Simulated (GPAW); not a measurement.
# Local fields in the dielectric function of LiBr (Fm-3m), part 2 of 2

What do local fields and a kernel do to the response of LiBr (Fm-3m)?

GPAW 26.7.0; PBE and many-body steps on it, plane waves.

So far. Step 4 (ALDA response): The static value is 3.32. Step 5 (RPA response, local-field cutoff (10×10×10 mesh, 55 …): The static value is 3.71.

## 6. RPA response, fewer bands (10×10×10 mesh, 9 bands, screening to 50 eV, broadening 0.2 eV)

Level of this step: linear response, RPA, on PBE, plane waves, PAW (GPAW).

The input, run.py:

```python
import json
import numpy as np
from gpaw.mpi import world
from gpaw.response.df import DielectricFunction

df = DielectricFunction('full.gpw',
    ecut=50,
    nbands=9,
    eta=0.2,
    frequencies={'type': 'nonlinear', 'domega0': 0.05, 'omega2': 10.0},
    intraband=False,
    txt='df.txt')
res = {'optical': {}, 'eels': []}
for d in 'x':
    y0, y = df.get_dielectric_function(direction=d, xc='RPA', filename=None)
    res['optical'][d] = [y0.real, y0.imag, y.real, y.imag]
res['w'] = df.get_frequencies()
for q_c in []:
    res['eels'].append(df.get_eels_spectrum(q_c=q_c, xc='RPA', filename=None))

if world.rank == 0:
    with open('result.json', 'w') as f:
        json.dump(res, f, default=lambda x: x.tolist())
```

Started as:

```
mpirun -n 4 gpaw python run.py
```

Numbers of over 12 decimals in the logs are rounded to 6 here.

Output:

```text
Using integrator: PointIntegrator
NonLinearFrequencyDescriptor(from 0.000 to 27.702 eV, 259 points)
Nonperiodic BCs:  [False False False]
Using integrator: PointIntegrator
NonLinearFrequencyDescriptor(from 0.000 to 27.702 eV, 259 points)
Nonperiodic BCs:  [False False False]

Calculating chi0 body with:
    Ground state adapter containing:
    Number of spins: 1
    Number of kpoints: 1000
    Number of irreducible kpoints: 47
    Number of completely occupied states: 4
    Number of partially occupied states: 4
    Occupied states memory: 0.84375 M / cpu

[...]
Ground state adapter containing:
    Number of spins: 1
    Number of kpoints: 1000
    Number of irreducible kpoints: 47
    Number of completely occupied states: 4
    Number of partially occupied states: 4
    Occupied states memory: 0.84375 M / cpu

    Linear response parametrization:
    Number of frequency points: 259
    Planewave cutoff: 50.0
    Number of bands: 9
    Number of planewaves: 27
    Broadening (eta): 0.2
Integrating chi0 head and wings.

Symmetries of q_c:
    Direct symmetries (Uq -> q): 48
    Indirect symmetries (TUq -> q): 0
In total 48 allowed symmetries.

  [... matrices ...]
47 groups of equivalent kpoints. 95.3% reduction.

Integral kind: spectral function wings
```

The job ended after 3.4 s (4 MPI ranks of Intel Xeon 6975P-C (Granite Rapids), shared host; peak memory 0.56 GiB).

This step gave:

```
ε at zero frequency           : 3.095
the same without local fields : 3.516
```

## 7. RPA response, scissors (10×10×10 mesh, 55 bands, screening to 50 eV, broadening 0.2 eV)

Edit run.py of step 6 so:

```diff
@@ -7,3 +7,3 @@
     ecut=50,
-    nbands=9,
+    nbands=55,
     eta=0.2,
@@ -11,2 +11,3 @@
     intraband=False,
+    eshift=1.5,
     txt='df.txt')
```

Started as:

```
mpirun -n 4 gpaw python run.py
```

Output:

```text
Using integrator: PointIntegrator
NonLinearFrequencyDescriptor(from 0.000 to 79.160 eV, 371 points)
Nonperiodic BCs:  [False False False]
Using integrator: PointIntegrator
NonLinearFrequencyDescriptor(from 0.000 to 79.160 eV, 371 points)
Nonperiodic BCs:  [False False False]

Calculating chi0 body with:
    Ground state adapter containing:
    Number of spins: 1
    Number of kpoints: 1000
    Number of irreducible kpoints: 47
    Number of completely occupied states: 4
    Number of partially occupied states: 4
    Occupied states memory: 0.84375 M / cpu

[...]
Ground state adapter containing:
    Number of spins: 1
    Number of kpoints: 1000
    Number of irreducible kpoints: 47
    Number of completely occupied states: 4
    Number of partially occupied states: 4
    Occupied states memory: 0.84375 M / cpu

    Linear response parametrization:
    Number of frequency points: 371
    Planewave cutoff: 50.0
    Number of bands: 55
    Number of planewaves: 27
    Broadening (eta): 0.2
Integrating chi0 head and wings.

Symmetries of q_c:
    Direct symmetries (Uq -> q): 48
    Indirect symmetries (TUq -> q): 0
In total 48 allowed symmetries.

  [... matrices ...]
47 groups of equivalent kpoints. 95.3% reduction.

Integral kind: spectral function wings
```

Elapsed: 4.3 s, on 4 MPI ranks; peak memory 0.87 GiB; 16 s of CPU time.

This step gave:

| Quantity | Value |
| --- | --- |
| ε at zero frequency | 2.846 |
| the same without local fields | 3.307 |

The static value is 2.85.

The ε₂ has structure finer than the step of the table below, so its rows give means over 1 eV, whole bins alone (the curve runs from 0 to 39.8 eV). Peaks (eV: height): xx, no local fields 9.4: 6.96, 10.4: 7.27; xx, local fields 9.4: 5.06, 10.6: 3.92.

RPA, broadening 0.2 eV. The ε₂ by photon energy; means over each step:

```tsv
photon energy (eV)	xx, no local fields	xx, local fields
1	0.00978	0.00745
2	0.0211	0.0161
3	0.0363	0.0277
4	0.0601	0.0461
5	0.107	0.0829
6	0.273	0.225
7	1.41	1.21
8	4.22	3.46
9	6.23	4.42
10	6.07	3.42
11	5.84	3.60
12	3.91	3.31
13	2.32	2.80
14	1.25	1.81
15	0.862	0.993
16	0.717	0.685
17	0.732	0.665
18	0.656	0.543
19	0.653	0.527
20	0.628	0.528
21	0.555	0.594
22	0.336	0.600
23	0.230	0.365
24	0.233	0.289
25	0.205	0.283
26	0.163	0.266
27	0.149	0.235
28	0.134	0.232
29	0.122	0.252
30	0.0839	0.290
31	0.0578	0.234
32	0.0600	0.173
33	0.0599	0.191
34	0.0493	0.161
35	0.0422	0.132
36	0.0391	0.136
37	0.0261	0.0994
38	0.0271	0.0933
39	0.0227	0.0851
```

## 8. RPA response, unknown integration mode (10×10×10 mesh, 55 bands, screening to 30 eV, broadening 0.2 eV)

Edit run.py of step 7 so:

```diff
@@ -6,3 +6,3 @@
 df = DielectricFunction('full.gpw',
-    ecut=50,
+    ecut=30,
     nbands=55,
@@ -11,3 +11,3 @@
     intraband=False,
-    eshift=1.5,
+    integrationmode='gaussian',
     txt='df.txt')
```

Started as:

```
mpirun -n 4 gpaw python run.py
```

Output:

```text

--- the script ended with ---
ValueError: Integration mode "gaussian" not implemented.
```

Wall time 13 s (4 MPI ranks); peak memory 0.59 GiB.

The run stopped with an error after 13 s.

The program's words: ValueError: Integration mode "gaussian" not implemented.

The fault put into this input: unknown integration mode.

## 9. The runs together

Times are wall times on 4 MPI ranks of Intel Xeon 6975P-C (Granite Rapids), shared host, good to a factor of about two.

```tsv
run	ε(0)	without local fields	time
RPA response	3.14	3.71	14 s
ALDA response	3.32	3.71	6.2 s
RPA response, local-field cutoff (10×10×10 mesh, 55 bands, screening to 5 eV, broadening 0.2 eV)	3.71	3.71	5.3 s
RPA response, fewer bands (10×10×10 mesh, 9 bands, screening to 50 eV, broadening 0.2 eV)	3.10	3.52	3.4 s
RPA response, scissors (10×10×10 mesh, 55 bands, screening to 50 eV, broadening 0.2 eV)	2.85	3.31	4.3 s
```

## 10. Results

```json
{"RPA response": "ε(0) 3.14", "ALDA response": "ε(0) 3.32", "RPA response, local-field cutoff (10×10×10 mesh, 55 bands, screening to 5 eV, broadening 0.2 eV)": "ε(0) 3.71", "RPA response, fewer bands (10×10×10 mesh, 9 bands, screening to 50 eV, broadening 0.2 eV)": "ε(0) 3.10", "RPA response, scissors (10×10×10 mesh, 55 bands, screening to 50 eV, broadening 0.2 eV)": "ε(0) 2.85"}
```

What this shows: In the optical limit the electronic ε(0) is 3.14, against 3.71 without local fields. ALDA response: ε(0) = 3.32. RPA response, local-field cutoff (10×10×10 mesh, 55 bands, screening to 5 eV, broadening 0.2 eV): ε(0) = 3.71. RPA response, fewer bands (10×10×10 mesh, 9 bands, screening to 50 eV, broadening 0.2 eV): ε(0) = 3.10. RPA response, scissors (10×10×10 mesh, 55 bands, screening to 50 eV, broadening 0.2 eV): ε(0) = 2.85. ε(0) converges slowly with a Γ-centred mesh, and this one is not shown settled. Unless a shift is named, the levels are those of the density functional, and only a kernel with a long-range part can bind an exciton.

[Paths, hosts, dates, memory and timing lines, banners, echoed tables and standing remarks are left out of the program output.]

[Logs are printed without paths, hosts, clocks, repeated set-up lines and the standing remarks that a program may print on its own settings, such as how far it seeks lower states.]

[Runs of the session that timed out or met a known fault of the program may be left out.]

[Hosts, paths, dates, database ids (printed as entryN), source tags and the programs' standing remarks are cut or masked in the printed files.]
